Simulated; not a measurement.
# Te_F (0) in a 64-atom cell of InF3 (R-3c), part 2 of 2

Aim: the structure, spin and electronic states of Te_F in InF3 (R-3c) with charge 0. The model is a cell of 64 host atoms with 1 F taken out and 1 Te put in.

Plane-wave PAW DFT, PBEsol; relaxation and single points of a defect supercell.

So far: The structure; Geometry, PBEsol.

**3. Single point**

Level of this step: plane-wave PAW DFT, PBEsol; single point of a neutral defect supercell on the structure relaxed with PBEsol.

This run also reports how far each state near the gap is spread, and the spin density at the nuclei.

The input, q0_M1.point/input.yaml:

```yaml
crystal:
  checkpoint: "../q0_M1.relax.run"
  host: checkpoint
basis:
  ecutwfc: 420
  xc_grid: 2
hamiltonian:
  xc: pbesol
kpoints:
  mp_grid: { grid: [1, 1, 1] }
magnetization:
  spin_polarized: true
  initial_magnetization: 1
  spin_locking: { lock_magnetization: hard }
scf:
  occupations: { method: fermi_dirac, width: 0.01 }
  max_iter: 60
output:
  forces: true
  eigenvalues: true
  charged_corrections:
    epsilon: [2.34, 2.34, 2.39]
    static_epsilon: [6.02, 6.02, 6.89]
    defect_position: [0.302145, 0.447855, 0.625]
  eigenstates: { localisation: true }
  populations: true
  efg: {}
  band_densities: [{ bands: [v1, v1] }, { bands: [c1, c1] }]
  write_density: true
  write_potential: true
  volumetric_format: npy
checkpoint:
  read: "../q0_M1.relax.run"
  write: "../q0_M1.point.run"
  compress: false
  write_wavefunctions: false
  write_every: 100000
```

Command:

```bash
$ dft run input.yaml --threads 4 --pin off --max-ram 6594MiB --backend cpu --events-out ev --progress --plain --runs-dir out
```

Numbers of over 12 decimals in the logs are rounded to 6 here.

Log:

```text
[...]
crystal.checkpoint: the structure is that of <dir>, a `relax` run, at its step 10: its result, under pbesol at a charge of 0 e; 64 atoms read, 0 with a starting moment; crystal.structure_sha256 for this input is
In, Te: output.efg is read without spin–orbit coupling, which moves field gradients at and beside such atoms by some per cent and up to a factor of two; PAW files take it under magnetization.noncollinear and magnetization.spin_orbit
[...]
Crystal: 64 atoms, lattice volume = 974.261 Å³
Basis set: ecut = 420 eV, 19017 PW (Γ), exchange–correlation on 160×160×160 points (8 copies of the dense FFT grid, shifted against one another)
Bands: 341, of which v1, the nominal top of the filled ones, is band 277 counted from 1 (276 counted from 0)
Symmetry: 1 space group operations
[...]
k-points: 1
[...]
Starting moments: Σ|m| = 1 μB on 64 of 64 sites; this step starts from the density that it was given
[...]
SCF iter   2: F=-132951.841534 eV  HF=-132951.841534 eV  |F-HF|=5.85e-9  |Δ(HF+E_count)|=   2.59e-9  Δρ=3.96e-7 (↑3.87e-7 ↓3.96e-7)  dr2=6.97e-9  dr2_m=1.69e-11  M=1.000 μB ∫|m|=1.087 μB  ethr=2.18e-12  ⟨swp⟩=6.0  Hψ=3158  notcnv=0
SCF 1 converged in 2 iterations: F = -132951.841534 eV  dr2 = 6.97e-9
[...]
SCF converged after 2 iterations
Magnetization: 1.0000 μB (277.0000 up, 276.0000 down)
Absolute magnetization: 1.0909 μB (∫|ρ↑−ρ↓|, with the PAW one-centre terms)
[...]
Per-site moments (μB) at R_I (Å): [(3.3320639959884835e-5, 0.853925), (-1.6095866153995984e-5, 0.854370), (2.2230306245411764e-6, 0.855213), [... 61 left out ...]
Free energy (F): -132951.841534 eV
[...]
Internal energy: -132951.841534 eV  (E = F + TS)
E sigma→0 (E₀):  -132951.841534 eV
Fermi energy:    4.624339 (↑ 4.853068, ↓ 4.416451) eV
[...]
--- Forces (eV/Å), atoms counted from 1 ---
  atom   1  In     0.00401888    -0.00963557    -0.01571701
  atom   2  In    -0.00486287    -0.00013470     0.00753911
  [... 7 atoms left out ...]
  atom  10  In     0.00395281     0.01055815     0.00026250
  atom  11  F     -0.00309481    -0.00032350     0.00026164
  [... 2 atoms left out ...]
  atom  14  F      0.00146140    -0.00171798    -0.00028010
  [... 1 atom left out ...]
  atom  16  Te    -0.01779456    -0.00259288    -0.00333523
  [... 2 atoms left out ...]
  atom  19  F      0.00291273     0.00016406    -0.00135207
  [... 1 atom left out ...]
  atom  21  F      0.00008931    -0.00064342     0.00567230
  [... 7 atoms left out ...]
  atom  29  F      0.00349409     0.00148540    -0.00420349
  [... 6 atoms left out ...]
  atom  36  F     -0.00259282     0.00030340    -0.00112956
  [... 10 atoms left out ...]
  atom  47  F     -0.00047032     0.00168074    -0.00113961
  [... 9 atoms left out ...]
  atom  57  In     0.01245032    -0.01170472     0.00479550
  [... 7 atoms left out ...]
  max |Σ_I F_I| component: 4.73e-6 eV/Å
--- PAW observables at the nuclei: V_zz in 10²¹ V/m², potentials from the cell's mean, atoms counted from 1 ---
  [... 18 lines on atoms farther from the defect left out ...]
  atom  10  In V_zz =   -10.727070   η = 0.2374   by run symmetry: allowed
            electrostatic potential = -7934.113848 V   contact ρ = 1131280.048802 e/Å³   contact ρ_s (e/Å³): all electrons -2.159320, valence -2.126474
  atom  11  F  V_zz =   +12.300672   η = 0.2943   by run symmetry: allowed
[...]
atom  14  F  V_zz =   +12.449112   η = 0.2997   by run symmetry: allowed
[...]
atom  16  Te V_zz =   +48.981873   η = 0.2360   by run symmetry: allowed
[...]
atom  19  F  V_zz =   +12.348047   η = 0.2282   by run symmetry: allowed
[...]
atom  21  F  V_zz =   +11.853765   η = 0.1942   by run symmetry: allowed
[...]
atom  29  F  V_zz =   +11.860678   η = 0.1947   by run symmetry: allowed
[...]
atom  36  F  V_zz =   +12.303644   η = 0.2938   by run symmetry: allowed
[...]
atom  47  F  V_zz =   +12.455378   η = 0.2986   by run symmetry: allowed
[...]
atom  57  In V_zz =   -10.728343   η = 0.2355   by run symmetry: allowed
[...]
--- Band table (eV) ---
[...]
--- Löwdin populations: 64 sites ---
  site symbol       q [e]    m [muB]
     0     In     11.5138    -0.0001
     1     In     11.5121    -0.0000
  [... 7 atoms left out ...]
     9     In     11.8183    -0.0048
    10      F      7.4664    -0.0002
  [... 2 atoms left out ...]
    13      F      7.4703     0.0008
  [... 1 atom left out ...]
    15     Te     15.5647     0.8330
  [... 2 atoms left out ...]
    18      F      7.4750     0.0108
  [... 1 atom left out ...]
    20      F      7.4647     0.0472
  [... 7 atoms left out ...]
    28      F      7.4647     0.0473
  [... 6 atoms left out ...]
    35      F      7.4664    -0.0002
  [... 10 atoms left out ...]
    46      F      7.4704     0.0008
  [... 9 atoms left out ...]
    56     In     11.8183    -0.0048
  [... 7 atoms left out ...]
  spilling = 0.002983 (of n_electrons = 553.000000)
--- Band densities, each state counted as filled ---
  window                                       electrons  max residual (eV)  cut levels
  bands: [v1, v1]                    1.000000 + 1.000000             8.9e-6           0
  bands: [c1, c1]                    1.000000 + 1.000000             8.9e-6           0
```

Run time: 20 s. Hardware: 4 threads of Arm Neoverse V2, shared host; peak memory 2.1 GiB; 76 s of CPU time.

From eigenstates.tsv, first k-point; energies on the run's zero. The participation number counts the atoms that a state is spread over, of 64; bands count from 0.

```
spin  band  energy (eV)  occupation  participation  largest share on  share
down   270        1.309        1.00           22.4               F30   0.12
down   271        1.309        1.00           18.9               F15   0.15
down   272        1.355        1.00           19.4               F47   0.10
down   273        1.389        1.00           18.6               F30   0.11
down   274        3.536        1.00            5.0              Te16   0.40
down   275        3.745        1.00            3.6              Te16   0.51
down   276        5.087        0.00            2.6              Te16   0.61
down   277        5.558        0.00           56.7               In9   0.03
down   278        7.766        0.00           27.2              In10   0.09
down   279        7.941        0.00           48.9               In9   0.05
down   280        7.969        0.00           32.9               In2   0.06
  up   271        1.304        1.00           30.0               F11   0.07
  up   272        1.350        1.00           19.5               F47   0.11
  up   273        1.385        1.00           18.6               F30   0.11
  up   274        3.366        1.00            4.9              Te16   0.41
  up   275        3.543        1.00            3.5              Te16   0.52
  up   276        4.161        1.00            2.5              Te16   0.61
  up   277        5.545        0.00           56.9               In9   0.03
  up   278        7.726        0.00           23.3              In10   0.10
  up   279        7.931        0.00           52.2               In9   0.04
  up   280        7.964        0.00           36.2               In1   0.05
  up   281        7.989        0.00           37.8              In18   0.08
```

Under PBEsol at the zone centre alone, the highest filled state is spin up, spread over 3 of 64 atoms, and the lowest empty one, 0.93 eV above it, is spin down, spread over 3 of 64 atoms.

Valence electrons by atom (Löwdin), nearest atoms first, with the excess over far atoms of the same element, which can also hold differences between inequivalent host sites (the log counts sites from 0):

```
atom  distance from the centre (Å)  electrons  excess
Te16                          1.02     15.565       -
In57                          2.21     11.818   0.305
In10                          2.21     11.818   0.305
 F47                          2.95      7.470   0.008
 F14                          2.96      7.470   0.008
 F36                          2.96      7.466   0.004
 F11                          2.96      7.466   0.004
 F29                          3.16      7.465   0.002
```

The largest moments in the atoms' spheres: Te16 0.41, F29 0.05, F21 0.05, F12 0.01, F19 0.01, F30 0.01 μB.

Contact couplings A = (2/3) μ0 ge μB gN μN ρs / (2S h), for each element's most abundant magnetic isotope:

```
atom  isotope  distance from the centre (Å)  contact spin density (e/Å³)  A (MHz)
In10    115In                          2.21                        -2.16   -315.3
In57    115In                          2.21                        -2.16   -315.1
 F21      19F                          3.16                        0.501    312.1
 F29      19F                          3.16                        0.500    312.0
Te16    125Te                          1.02                        -1.16    244.9
 F20      19F                          3.70                       0.0784     48.9
 F59      19F                          3.70                       0.0778     48.5
 F12      19F                          3.20                       0.0485     30.2
 F19      19F                          3.20                       0.0484     30.2
In18    115In                          4.03                        0.109     15.8
```

Spin density in the ab plane at fractional z = 0.625, through the centre, with atoms of Te and F within 0.45 Å of it.

Ten even steps from '0' (-0.002 e/Å³) to '9' (0.062 e/Å³), each cell a mean:
```
00000000000000000000000000000000
00000000000000000000000000000000
00000000000000000000000000000000
00000000000000000000000000000000
00000000000000000000000000000000
00000000000000000000000000000000
00000000000000000000000000000000
00000121100000000000000000000000
00000245310000000000000000000000
00110037962000000000000000000000
00245334796210000000000000000000
00137844357410000000000000000000
00014896212210000000000000000000
00001367510000000000000000000000
00000013320000000000000000000000
00000000100000000000000000000000
00000000000000000000000000000000
00000000000000000000000000000000
00000000000000000000000000000000
00000000000000000000000000000000
00000000000000000000000000000000
00000000000000000000000000000000
00000000000000000000000000000000
00000000000000000000000000000000
```
Columns run along a (11.5 Å), rows up along b (11.5 Å). Atoms in or near the plane, at fractional coordinates: Te at (0.22, 0.53), F at (0.31, 0.94), F at (0.81, 0.44), F at (0.82, 0.93).

Valence density in the ab plane at fractional z = 0.625, through the centre, with atoms of Te and F within 0.45 Å of it. It is the smooth field of the valence electrons, not physical close to the nuclei.

Ten steps, logarithmic in the rise over the least value, from '0' (0 e/Å³) to '9' (13 e/Å³), each cell a mean:
```
22210013688532222221001368752112
34542102589852223454200258985212
24675211246642112455421125775311
12465321122321100234421112343210
00123211222110000011211111111100
00001111123210000000000012221000
00000000123432000000000013443100
00111110013454200000000012566410
00123332111344210000000001366531
00134675321112210000000000134431
00124799742111100000000111011211
00013589963211111100001344211111
21111247763221122331001478742222
33321123333211123555211268974222
34542111222111112466521125764212
13443111111100000235431112332110
01222111111100000011221122211000
00000001122110000000000112221000
00000000234421000000000013432100
00000000135653100000000013554210
00000000014664200000000001355310
00000000001333200000000000123320
00000001111111110000000011011110
10000013453211111000001234311111
```
Columns run along a (11.5 Å), rows up along b (11.5 Å). Atoms in or near the plane, at fractional coordinates: Te at (0.22, 0.53), F at (0.31, 0.94), F at (0.81, 0.44), F at (0.82, 0.93).

Electrostatic potential energy in the ab plane at fractional z = 0.625, through the centre, with atoms of Te and F within 0.45 Å of it. With pseudopotentials it is smooth inside the atoms' cores, unlike the true potential.

Ten even steps from '_' (-25 eV) to '@' (11 eV), each cell a mean:
```
%%%%@@@@@@@@@@%%..____==####****##%%@@@@@@@@@@@@--__..++####**##
##++==**@@@@@@@@**______++##****##**++##@@@@@@@@++______++%%####
##++____==%%%%%%%%**--::**%%%%####**--::##@@%%%%%%++..__--%%%%%%
%%%%**----%%%%########%%%%@@@@%%%%%%%%**##%%%%##########%%@@@@%%
@@@@@@%%%%@@%%##******##%%@@@@@@@@@@@@@@@@@@%%%%##**##%%%%@@@@@@
@@@@@@@@@@@@@@%%##****##%%%%@@@@@@@@@@@@@@@@@@%%%%######%%@@@@@@
@@@@@@@@@@@@@@@@%%%%##**##%%@@@@@@@@@@@@@@@@@@@@%%%%****%%%%@@@@
@@@@@@%%%%%%%%@@@@@@%%**==##@@@@@@@@@@@@@@@@@@@@@@@@==__::##@@@@
@@@@%%##++==++##%%@@@@%%##%%@@@@@@@@@@@@@@@@@@@@@@@@%%::__==%%@@
@@@@%%**--**##==++##%%@@@@@@@@@@@@@@@@@@@@@@@@@@@@@@@@%%####@@@@
@@@@%%##--%%@@@@**==##%%%%%%%%@@@@@@@@@@@@@@@@@@@@@@@@%%%%%%%%@@
%%@@@@%%++==@@@@@@++==##%%%%%%%%@@@@@@@@@@@@@@@@****%%%%######%%
##%%@@@@%%**==**##==--##%%######%%%%%%@@@@@@@@##..__..**##******
**##%%@@@@%%##++====++##%%%%%%####++--++@@@@@@%%==______**##****
##**++##@@@@%%%%####%%%%%%@@%%%%%%**::__++%%%%%%%%++....**%%%%##
%%%%**##%%@@%%%%%%%%%%%%@@@@@@@@@@@@##++**%%%%########%%%%@@@@%%
@@@@@@@@@@@@@@%%####%%%%@@@@@@@@@@@@@@@@@@@@%%##******##%%@@@@@@
@@@@@@@@@@@@@@%%%%####%%%%@@@@@@@@@@@@@@@@@@@@%%##****##%%%%@@@@
@@@@@@@@@@@@@@@@@@%%****%%@@@@@@@@@@@@@@@@@@@@@@%%%%****%%%%@@@@
@@@@@@@@@@@@@@@@@@%%--__==%%@@@@@@@@@@@@@@@@@@@@@@%%++::++%%@@@@
@@@@@@@@@@@@@@@@@@@@##::::##@@@@@@@@@@@@@@@@@@@@@@@@%%++==%%@@@@
@@@@@@@@@@@@@@@@@@@@@@%%%%%%@@@@@@@@@@@@@@@@@@@@@@@@@@@@%%%%@@@@
@@@@@@@@@@@@@@@@@@@@@@%%%%%%%%@@@@@@@@@@@@@@@@@@@@@@@@%%%%%%%%@@
%%@@@@@@@@@@@@@@**++##%%######%%%%@@@@@@@@@@@@@@%%##%%%%%%####%%
```
Columns run along a (11.5 Å; values clipped at the 3rd and 97th percentile), rows up along b (11.5 Å). Atoms in or near the plane, at fractional coordinates: Te at (0.22, 0.53), F at (0.31, 0.94), F at (0.81, 0.44), F at (0.82, 0.93).

From the caveats of place-levels on the PBEsol run of this state at the zone centre alone, each cut to its opening words:

- charge 0 (1 μB): its only k-point is the zone centre, where a defect's energies can be off by tenths of an eV or more
- charge 0 (1 μB): its displacements don't fall off away from the defect: farther atoms stand 0.069 Å off the host's places
- charge 0 (1 μB): flagged: stability check not made

**4. Outcome**

```json
{"charge": "0", "total moment": "1.00 μB, locked in the input", "energy gained in the first finished relaxation of this state as set up": "8.41 eV, from the randomly displaced start", "largest displacement from the ideal sites": "1.02 Å", "neighbours of Te16": "In 2.70, In 2.70, F 2.87, F 2.87, F 2.88, F 2.89 Å", "move of Te16 off its site": "1.02 Å", "highest filled state at the first k-point": "spin up, spread over 3 of 64 atoms", "lowest empty state at the first k-point": "0.93 eV above it, spin down, spread over 3 of 64 atoms", "largest contact hyperfine coupling": "-315 MHz (115In, In10)"}
```

At charge 0 the cell relaxes by 8.41 eV from its start (a figure that depends in part on that start) in its first finished relaxation; after the last one (PBEsol) atoms stand up to 1.02 Å from the ideal sites; at the first k-point the highest filled state is spread over 3 of 64 atoms and the lowest empty one lies 0.93 eV above it. place-levels (PBEsol) holds charge 0 at 1 μB, and puts (0/−1) at 3.77 eV above the valence top, with a gap of 4.17 eV. The energy fell by 8.409 eV from the randomly displaced start; against the sites as typed, Te16 ends farthest off, by 1.02 Å, once the mean shift is taken out. Te16 ends 1.02 Å from where it was put, so the defect's name tells the start alone. Limits: sampling at the zone centre alone can move energies of charged and open-shell states by tenths of an eV or more in cells of this size; PBEsol makes the gap too small and tends to spread out bound carriers; spin–orbit coupling, which can matter with heavy atoms, is left out.

[Logs are printed without paths, hosts, clocks, repeated set-up lines and the standing remarks that a program may print on its own settings, such as how far it seeks lower states.]

[Hosts, paths, dates, database ids (printed as entryN), source tags and the programs' standing remarks are cut or masked in the printed files.]

[A defect's name tells the site on which it was built; relaxed atoms can leave that site.]

[For some hosts the program warned that the k-mesh of the response run may be too coarse for force constants and the static dielectric constant; such warnings are not shown here.]
